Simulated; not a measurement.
# CsH (Fm-3m): phonons against volume

Which modes of CsH drive its thermal expansion?

Method: DFT PBEsol, scalar-relativistic, plane waves, PAW.

The database entry behind the starting cell differs from later determinations by our own check (0.1 to 0.3 % short, probably kX units), so it need not match the best structure at ambient conditions.

## 1. The starting structure

The structure is cubic, space group Fm-3m (No. 225). Conventional cell: a = 6.376 Å, b = 6.376 Å, c = 6.376 Å, α = 90.00°, β = 90.00°, γ = 90.00°. Nearest to Cs lie 6 H at 3.19 Å. Nearest to H lie 6 Cs at 3.19 Å. Farther neighbours are not listed.

As a file:

```cif
data_structure
_symmetry_space_group_name_H-M 'P 1'
_symmetry_Int_Tables_number 1
_cell_length_a 4.5085
_cell_length_b 4.5085
_cell_length_c 4.5085
_cell_angle_alpha 60.000
_cell_angle_beta 60.000
_cell_angle_gamma 60.000
_cell_volume 64.80
loop_
_atom_site_label
_atom_site_type_symbol
_atom_site_fract_x
_atom_site_fract_y
_atom_site_fract_z
_atom_site_occupancy
Cs1 Cs 0.00000 0.00000 0.00000 1
H2 H 0.50000 0.50000 0.50000 1
```

## 2. Probe on a coarse mesh

A cheap single point shows whether the cell is a metal or an insulator and how far it is from rest; that sets the k-mesh and the occupations of what follows.

input.yaml reads:

```yaml
crystal:
  lattice:
    - [0.0, 3.188, 3.188]
    - [3.188, 0.0, 3.188]
    - [3.188, 3.188, 0.0]
  atoms:
    - { symbol: Cs, position: [0.0, 0.0, 0.0] }
    - { symbol: H, position: [0.5, 0.5, 0.5] }
kpoints:
  mp_grid: { grid: [6, 6, 6] }
hamiltonian:
  xc: pbesol
scf:
  occupations: { method: gaussian, width: 0.1 }
output:
  forces: true
  stress: true
  eigenvalues: true
```

Launch:

```bash
dft run input.yaml --threads 2 --pin off --max-ram 5120MiB --backend cpu --events-out ev --progress --plain --runs-dir out
```

Numbers of over 12 decimals in the logs are rounded to 6 here.

Output:

```text
Engine: dft, aarch64-unknown-linux-gnu
Pseudopotentials: kind: paw
Pseudopotential: Cs, paw, valence charge 9, recommended cutoff 420 eV (normal), Cs.paw
Pseudopotential: H, paw, valence charge 1, recommended cutoff 420 eV (normal), H.paw
Functional definition: PBEsol
  exchange = pbesol_x
  correlation = pbesol_c
Crystal: 2 atoms, lattice volume = 64.801 Å³
Basis set: ecut = 420 eV, 1243 PW (Γ), exchange–correlation on 64×64×64 points (8 copies of the dense FFT grid, shifted against one another)
Bands: 9, of which v1, the nominal top of the filled ones, is band 5 counted from 1 (4 counted from 0)
Symmetry: 48 space group operations
Space group: Fm-3m (ITA 225), of the structure as read, at distance tolerance 4.0e-5 Å
k-points: 16 of 216
Non-local potential: Cs, projectors of the file, l = 0: 3, l = 1: 2, l = 2: 2, l = 3: 2
Non-local potential: H, projectors of the file, l = 0: 2, l = 1: 1
PAW form: soft (Blöchl's): semilocal exchange-correlation on the pseudo side does not see the compensation charge
PAW frozen core: Cs, regenerated for the run's functional, and the local potential with it (the file was generated under x = pbe(κ = 0.804, μ = 0.219515), c = pbe(β = 0.066725))
PAW one-centre angular grid: Cs, 194 points (default); XC on 64 Gauss nodes
PAW one-centre angular grid: H, 110 points (default); XC on 64 Gauss nodes
Initial density: superposition of atomic densities (neutral atoms: chi_scale 0, normalization atom), corrected by the library's trained network
Initial wavefunctions: pseudopotential atomic-orbital guess
Functional: x = pbesol(κ = 0.804, μ = 0.123457), c = pbesol(β = 0.046)
SCF iter   1: F=—  HF=-5601.797603 eV  |F-HF|=—  |Δ(HF+E_count)|=         —  Δρ=4.34e-3  dr2=1.27e-2  ethr=1.77e-3  ⟨swp⟩=6.1  Hψ=1168  notcnv=0
preconditioner: auto → none  [insulator: Δε(μ)=2.025 eV  Ē_g=11.354 eV  σ=0.100 eV  W_gap=1.00  n_scr=14 (ndim 8)  ℏωp=13.0 eV  f_vac=0.018  D(μ)=0.00/eV (n_scr^D=0)  ε∞_Penn≈2.3]
SCF iter   2: F=—  HF=-5601.793540 eV  |F-HF|=—  |Δ(HF+E_count)|=   4.06e-3  Δρ=9.08e-4  dr2=4.62e-4  ethr=1.27e-4  ⟨swp⟩=1.2  Hψ=276  notcnv=0
SCF iter   3: F=—  HF=-5601.793481 eV  |F-HF|=—  |Δ(HF+E_count)|=   5.85e-5  Δρ=1.98e-4  dr2=1.80e-5  ethr=4.62e-6  ⟨swp⟩=1.9  Hψ=159  notcnv=0
SCF iter   4: F=—  HF=-5601.793487 eV  |F-HF|=—  |Δ(HF+E_count)|=   5.54e-6  Δρ=4.82e-5  dr2=7.94e-7  ethr=1.80e-7  ⟨swp⟩=2.1  Hψ=222  notcnv=0
iter 5 did not close the SCF: its close was put off for the readings that it lacked (scf_convergence_deferred on its scf_iter line)
SCF iter   5: F=-5601.793487 eV  HF=-5601.793487 eV  |F-HF|=1.24e-8  |Δ(HF+E_count)|=   4.21e-7  Δρ=6.14e-6  dr2=1.85e-8  ethr=7.94e-9  ⟨swp⟩=2.7  Hψ=221  notcnv=0
SCF iter   6: F=-5601.793487 eV  HF=-5601.793487 eV  |F-HF|=3.56e-10  |Δ(HF+E_count)|=   7.05e-9  Δρ=6.11e-7  dr2=2.19e-10  ethr=1.85e-10  ⟨swp⟩=2.2  Hψ=515  notcnv=0
SCF 1 converged in 6 iterations: F = -5601.793487 eV  dr2 = 2.19e-10
  greatest PAW one-centre occupation: 0.927 electrons in one spin orbital (limit 2), on the Cs atom at site 0 (counted from 0), in its partial waves of l = 0
SCF converged after 6 iterations
Free energy (F): -5601.793487 eV
Harris-Foulkes:  -5601.793487 eV  (|F-HF|=3.56e-10)
Internal energy: -5601.793487 eV  (E = F + TS)
E sigma→0 (E₀):  -5601.793487 eV
Fermi energy:    4.305877 eV
--- Per-component energies (eV) ---
  E_band       = -61.114311
  E_kinetic    = 154.916302
  E_local      = -265.802125  (includes V_loc(G=0)·N_el)
  E_nonlocal   = 32.392131
  E_hartree    = 88.541297
  E_xc         = -181.415956
  E_vxc        = -137.490227  (∫ρ·V_xc dr)
  E_paw        = -4983.883519  (= ΣΔE_a)
  E_vpaw       = -22.212082  (= ΣTr[D̂ρ^β])
  E_aug_tail   = -0.001048  (compensation charges beyond the density's cutoff)
  E_ewald      = -446.684729
  E_core_change = 0.144160  (= ΣΔE_core)
  E_smearing   = -0.000000  (= −TS)
  E_closure    = -0.000000  (closes the sum)
  Σ components = -5601.793487   (vs F -5601.793487, Δ=0.00e0)
--- Forces (eV/Å), atoms counted from 1 ---
  atom   1  Cs    -0.00000000     0.00000000    -0.00000000
  atom   2  H      0.00000000     0.00000000     0.00000000
  max |Σ_I F_I| component: 7.64e-31 eV/Å
--- Stress (GPa, compression-positive) ---
       -0.522659      -0.000000      -0.000000
        0.000000      -0.522659      -0.000000
        0.000000       0.000000      -0.522659
  P = ⅓ Tr σ = -0.5227 GPa (-5.227 kbar)
--- Band table (eV; the first three rows and the last of 16) ---
  k-point 0: bands = ["-18.2119", "-4.6491", "-4.6491", "-4.6491", "1.4557", "8.3717", "8.3717", "8.3717", "9.0464"]
  k-point 1: bands = ["-18.1926", "-4.8882", "-4.6731", "-4.6731", "1.8692", "7.4919", "8.5090", "8.5090", "8.8395"]
  k-point 2: bands = ["-18.1535", "-5.3086", "-4.7202", "-4.7202", "2.7191", "6.0755", "8.1550", "8.1550", "9.3934"]
  k-point 15: bands = ["-18.1086", "-5.2668", "-5.0434", "-4.9577", "2.3762", "6.7782", "7.9357", "8.7304", "11.4836"]
```

Run time: 0.51 s. Hardware: 2 threads of Arm Neoverse V2, shared host; peak memory 0.28 GiB.

In the SCF lines HF is the Harris–Foulkes energy and dr2 the Hartree energy of the density residual, in eV; the loop may stop once dr2 is under the threshold and the program's other checks hold. Hψ counts applications of the Hamiltonian.

This step gave:

- pressure: -0.5227 GPa
- gap on the k-mesh: 2.146 eV
- volume per atom: 32.40 Å³

The start is under -0.52 GPa at this level and looks like an insulator or semiconductor on this mesh.

## 3. Relaxation

Phonons are second derivatives about a minimum, so cell and atoms are relaxed first, inside the symmetry of the start.

input.yaml, the sections that differ from step 2:

```yaml
kpoints:
  mp_grid: { grid: [8, 8, 8] }
scf:
  occupations: { method: gaussian, width: 0.02 }
output:
  forces: true
  stress: true
  eigenvalues: true
  write_density: true
  write_potential: true
  elf: true
  volumetric_format: npy
relax:
  adjacent_minimum: "off"
  f_tol: 0.005
  max_steps: 80
  cell: { stress_tol: 0.05 }
# crystal, hamiltonian: as in step 2
```

Output:

```text
[...]
Crystal: 2 atoms, lattice volume = 64.801 Å³
Basis set: ecut = 420 eV, 1243 PW (Γ), exchange–correlation on 64×64×64 points (8 copies of the dense FFT grid, shifted against one another)
Bands: 9, of which v1, the nominal top of the filled ones, is band 5 counted from 1 (4 counted from 0)
Symmetry: 48 space group operations
[...]
k-points: 29 of 512
[...]
SCF iter   1: F=—  HF=-5601.797679 eV  |F-HF|=—  |Δ(HF+E_count)|=         —  Δρ=4.35e-3  dr2=1.28e-2  ethr=1.77e-3  ⟨swp⟩=6.7  Hψ=2223  notcnv=0
[...]
SCF iter   6: F=-5601.793542 eV  HF=-5601.793542 eV  |F-HF|=3.44e-10  |Δ(HF+E_count)|=   8.99e-9  Δρ=6.38e-7  dr2=2.60e-10  ethr=2.19e-10  ⟨swp⟩=5.9  Hψ=1350  notcnv=0
SCF 1 converged in 6 iterations: F = -5601.793542 eV  dr2 = 2.60e-10
[...]
relax step   1: F+E_penalty+E_count = -5601.79354187 eV  Δ(F+E_penalty+E_count) = +0.000e0 eV  max|allowed force component| = 8.053e-31 eV/Å  Δτ_max = 0.0000 Å  P = -0.523 GPa  Ω = 64.801 Å³  (6 SCF iters, dr2 threshold 1.00e-7 eV, accepted)
Crystal: 2 atoms, lattice volume = 63.144 Å³
[...]
iter 1 solved again at ethr=1.17e-5 eV; its pass at ethr=3.10e-3 eV (dr2=1.17e-3 eV) is discarded
[...]
SCF iter   4: F=-5601.798069 eV  HF=-5601.798069 eV  |F-HF|=6.61e-8  |Δ(HF+E_count)|=   6.50e-6  Δρ=6.24e-6  dr2=4.06e-8  ethr=2.00e-9  ⟨swp⟩=8.1  Hψ=2023  notcnv=0
SCF 2 converged in 4 iterations: F = -5601.798069 eV  dr2 = 4.06e-8
relax step   2: F+E_penalty+E_count = -5601.79806933 eV  Δ(F+E_penalty+E_count) = -4.527e-3 eV  max|allowed force component| = 2.291e-31 eV/Å  Δτ_max = 0.0000 Å  P = -0.300 GPa  Ω = 63.144 Å³  energy of the carried Pulay correction = +2.427e-4 eV  (4 SCF iters, dr2 threshold 2.00e-7 eV, accepted)
Crystal: 2 atoms, lattice volume = 61.044 Å³
[...]
SCF iter   4: F=-5601.800245 eV  HF=-5601.800245 eV  |F-HF|=1.47e-9  |Δ(HF+E_count)|=   1.06e-5  Δρ=1.12e-5  dr2=8.82e-8  ethr=2.00e-9  ⟨swp⟩=8.8  Hψ=2087  notcnv=0
SCF 3 converged in 4 iterations: F = -5601.800245 eV  dr2 = 8.82e-8
relax step   3: F+E_penalty+E_count = -5601.80024488 eV  Δ(F+E_penalty+E_count) = -2.176e-3 eV  max|allowed force component| = 2.514e-30 eV/Å  Δτ_max = 0.0000 Å  P = +0.025 GPa  Ω = 61.044 Å³  energy of the carried Pulay correction = +5.591e-4 eV  (4 SCF iters, dr2 threshold 2.00e-7 eV, accepted)
Basis set: ecut = 420 eV, 1243 PW (Γ), exchange–correlation on 60×60×60 points (8 copies of the dense FFT grid, shifted against one another)
[...]
SCF iter   4: F=-5601.799756 eV  HF=-5601.799756 eV  |F-HF|=2.18e-11  |Δ(HF+E_count)|=   9.58e-9  Δρ=1.38e-7  dr2=1.27e-11  ethr=1.00e-12  ⟨swp⟩=5.0  Hψ=1281  notcnv=0
SCF 4 converged in 4 iterations: F = -5601.799756 eV  dr2 = 1.27e-11
relax step   4: F+E_penalty+E_count = -5601.79975596 eV  Δ(F+E_penalty+E_count) = +4.889e-4 eV  max|allowed force component| = 2.580e-30 eV/Å  Δτ_max = 0.0000 Å  P = +0.019 GPa  Ω = 61.044 Å³  stress off target by 1.91e-2 GPa  SCF on the basis re-selected at this cell (its energy is not comparable with the rows above)  (4 SCF iters)
basis re-selected at this cell: Δ(F+E_penalty+E_count) = +4.889e-4 eV, ΔP = -0.006 GPa vs the last step (what re-selecting the basis moved, of the pressure what is left beyond the Pulay correction that the steps carried, after the strain that the cell walked since its last selection, with what the two solves' SCF thresholds leave and, on support functions, any second-order correction that the steps lacked; it is no measure of the basis error at this ecutwfc). The dense FFT grid was sized anew with the basis: this SCF ran on 30×30×30 points, the steps before it on 32×32×32, so part of this shift can come from that change (see relax.cell in the input reference). [rest of the remark cut]
SCF converged after 4 iterations
Free energy (F): -5601.799756 eV
[...]
Internal energy: -5601.799756 eV  (E = F + TS)
E sigma→0 (E₀):  -5601.799756 eV
Fermi energy:    4.750942 eV
[...]
--- Stress (GPa, compression-positive) ---
        0.019098      -0.000000      -0.000000
       -0.000000       0.019098      -0.000000
       -0.000000      -0.000000       0.019098
  P = ⅓ Tr σ = 0.0191 GPa (0.191 kbar)
--- Band table (eV; the first three rows and the last of 29) ---
[...]
--- Relaxed structure (3 steps of the walk, 3 accepted, 1 SCFs on fresh bases) ---
  F+E_penalty+E_count = -5601.79975596 eV   max|allowed force component| = 2.580e-30 eV/Å   (the final SCF, on the basis selected at the relaxed cell)
  cell:  # Å, volume = 61.0443 Å³
    - [0, 3.125155, 3.125155]
    - [3.125155, 0, 3.125155]
    - [3.125155, 3.125155, 0]
  atoms:
    - { symbol: Cs, position: [0, 0, 0] }
    - { symbol: H, position: [0.500000, 0.500000, 0.500000] }
```

The job ended after 2.8 s (2 threads; peak memory 0.33 GiB; 5.2 s of CPU time).

The steps of the relaxation:

```tsv
step	energy less that of the first step (eV)	largest force component (eV/Å)	pressure (GPa)	volume (Å³)
1	0.0000	0.0000	-0.52	64.80
2	-0.0045	0.0000	-0.30	63.14
3	-0.0067	0.0000	0.02	61.04
4*	-0.0062	0.0000	0.02	61.04
```

Relaxation steps marked * repeat the geometry before them on a plane-wave basis chosen anew for their cell, so energy and pressure can jump there.

The run keeps the 48 symmetry operations that it works with, so distortions that break them were not tested.

```tsv
conventional cell, symmetrised	before	after	change
a (Å)	6.376	6.250	-2.0 %
b (Å)	6.376	6.250	-2.0 %
c (Å)	6.376	6.250	-2.0 %
volume (Å³/atom)	32.40	30.52	-5.8 %
```

Final coordinates:

```xyz
2
Lattice="0.0000 3.1252 3.1252 3.1252 0.0000 3.1252 3.1252 3.1252 0.0000" Properties=species:S:1:pos:R:3 pbc="T T T"
Cs    0.0000    0.0000    0.0000
H     3.1252    3.1252    3.1252
```

This step gave:

```yaml
pressure: 0.01910 GPa
gap_on_the_k_mesh: 2.063 eV
volume_per_atom: 30.52 Å³
```

Electrostatic potential energy in the ac plane of the conventional cell at fractional y = 0.000, with atoms of Cs and H within 0.2 Å of it. With pseudopotentials it is smooth inside the atoms' cores, unlike the true potential.

Ten even steps from '0' (-21 eV) to '9' (8 eV), each cell a mean:
```
10168997259997300
00379999999998510
24689999999998753
78899999999999887
99999988778899999
99999864235789999
99998730001589999
28998600100379995
06998500110279992
69998610000489997
99999751003689999
99999876567899999
88999998888999998
56889999999999876
02589999999998631
00268999689998400
10058996029997201
```
Columns run along a (6.3 Å; values clipped at the 3rd and 97th percentile), rows up along c (6.3 Å), edges of the conventional cell, whose origin can differ from the input's. Atoms in or near the plane, at fractional coordinates: Cs at (0.00, 0.00), Cs at (0.50, 0.50), H at (0.50, 0.00), H at (0.00, 0.50).

ELF in the ac plane of the conventional cell at fractional y = 0.000, with atoms of Cs and H within 0.2 Å of it. It is the smooth field of the valence electrons, not physical close to the nuclei.

Values, 9 rows by 16 columns, each cell a mean:
```
0.43 0.73 0.86 0.55 0.14 0.46 0.95 0.99 0.99 0.99 0.74 0.16 0.33 0.79 0.82 0.52
0.74 0.69 0.51 0.19 0.04 0.14 0.35 0.43 0.44 0.39 0.22 0.05 0.10 0.39 0.63 0.72
0.27 0.23 0.13 0.04 0.05 0.23 0.44 0.55 0.56 0.50 0.34 0.11 0.03 0.08 0.19 0.26
0.96 0.93 0.66 0.14 0.27 0.74 0.86 0.71 0.63 0.80 0.83 0.48 0.11 0.39 0.88 0.95
1.00 1.00 0.79 0.18 0.38 0.83 0.76 0.24 0.11 0.56 0.86 0.61 0.16 0.50 0.97 1.00
0.85 0.81 0.53 0.11 0.22 0.66 0.83 0.80 0.78 0.84 0.78 0.40 0.09 0.32 0.75 0.84
0.26 0.21 0.12 0.03 0.03 0.14 0.29 0.38 0.39 0.33 0.20 0.05 0.02 0.07 0.17 0.24
0.81 0.80 0.66 0.29 0.06 0.21 0.53 0.63 0.65 0.60 0.38 0.08 0.14 0.53 0.77 0.82
0.24 0.62 0.86 0.59 0.15 0.49 0.97 1.00 1.00 0.99 0.78 0.17 0.36 0.82 0.79 0.37
```
Columns run along a (6.3 Å), rows up along c (6.3 Å), edges of the conventional cell, whose origin can differ from the input's. Atoms in or near the plane, at fractional coordinates: Cs at (0.00, 0.00), Cs at (0.50, 0.50), H at (0.50, 0.00), H at (0.00, 0.50).

Valence density in the ac plane of the conventional cell at fractional y = 0.000, with atoms of Cs and H within 0.2 Å of it. It is the smooth field of the valence electrons, not physical close to the nuclei.

Ten even steps from '_' (0.0 e/Å³) to '@' (1.2 e/Å³), each cell a mean:
```
--####::____..--##==..____..++%%++
%%%%++..______..::..________--##%%
++==::______________________..--++
....____________________________..
______________......______________
____________::==++++--..__________
::..______..++%%%%%%**--________..
**::..____--####--++%%++..____..==
@@--..____--%%**__--%%++..____::##
--::______::**%%**##%%==..____..--
..________..--**%%##++::________..
____________..::----..____________
__________________________________
--::..________________________..::
##**--..________....________::++##
**%%**::______::--::..____..==%%##
..**##--____..--@@**::____..++%%--
```
Columns run along a (6.3 Å), rows up along c (6.3 Å), edges of the conventional cell, whose origin can differ from the input's. Atoms in or near the plane, at fractional coordinates: Cs at (0.00, 0.00), Cs at (0.50, 0.50), H at (0.50, 0.00), H at (0.00, 0.50).

The relaxation ends with a pressure of 0.02 GPa.

## 4. Relaxing to small residual forces and stress

The thresholds are tightened for a last relaxation ahead of the phonons, and where mesh or smearing change with them the cell follows.

input.yaml reads:

```yaml
crystal:
  lattice:
    - [0.0, 3.1251553719, 3.1251553719]
    - [3.1251553719, 0.0, 3.1251553719]
    - [3.1251553719, 3.1251553719, 0.0]
  atoms:
    - { symbol: Cs, position: [0.0, 0.0, 0.0] }
    - { symbol: H, position: [0.5, 0.5, 0.5] }
kpoints:
  mp_grid: { grid: [8, 8, 8] }
hamiltonian:
  xc: pbesol
scf:
  occupations: { method: fixed }
output:
  forces: true
  stress: true
  eigenvalues: true
relax:
  adjacent_minimum: "off"
  f_tol: 0.001
  max_steps: 60
  cell: { stress_tol: 0.01 }
```

Output:

```text
[...]
Crystal: 2 atoms, lattice volume = 61.044 Å³
Basis set: ecut = 420 eV, 1243 PW (Γ), exchange–correlation on 60×60×60 points (8 copies of the dense FFT grid, shifted against one another)
Bands: 9, of which v1, the nominal top of the filled ones, is band 5 counted from 1 (4 counted from 0)
Symmetry: 48 space group operations
[...]
k-points: 29 of 512
[...]
-0.000000      -0.000000       0.009736
  P = ⅓ Tr σ = 0.0097 GPa (0.097 kbar)
--- Band table (eV; the first three rows and the last of 29) ---
[...]
--- Relaxed structure (2 steps of the walk, 2 accepted, 1 SCFs on fresh bases) ---
[...]
cell:  # Å, volume = 61.1006 Å³
    - [0, 3.126117, 3.126117]
    - [3.126117, 0, 3.126117]
    - [3.126117, 3.126117, 0]
  atoms:
    - { symbol: Cs, position: [0, 0, 0] }
    - { symbol: H, position: [0.5, 0.5, 0.5] }
[key lines of the parts left out:]
SCF converged after 5 iterations
Free energy (F): -5601.799763 eV
Fermi energy:    3.711754 eV
```

Elapsed: 2 s, on 2 threads; peak memory 0.31 GiB.

Little changed from the start: no atom moved by 0.005 Å and no cell edge by 0.1 %.

Numbers from this step:

```
pressure          : 0.009736 GPa
gap on the k-mesh : 2.064 eV
volume per atom   : 30.55 Å³
```

The residual pressure is 0.0097 GPa, small enough for phonons.

[end of part 1 of 4]

[Logs are printed without paths, hosts, clocks, repeated set-up lines and the standing remarks that a program may print on its own settings, such as how far it seeks lower states.]

[Hosts, paths, dates, database ids (printed as entryN), source tags and the programs' standing remarks are cut or masked in the printed files.]

[A step with changed settings may run another functional than the one named; its input shows which.]

[Pressures of single members of a volume series are the stress at the run's cutoff; with an incomplete basis they can lie off −dE/dV of the same runs, and they are not shown converged.]
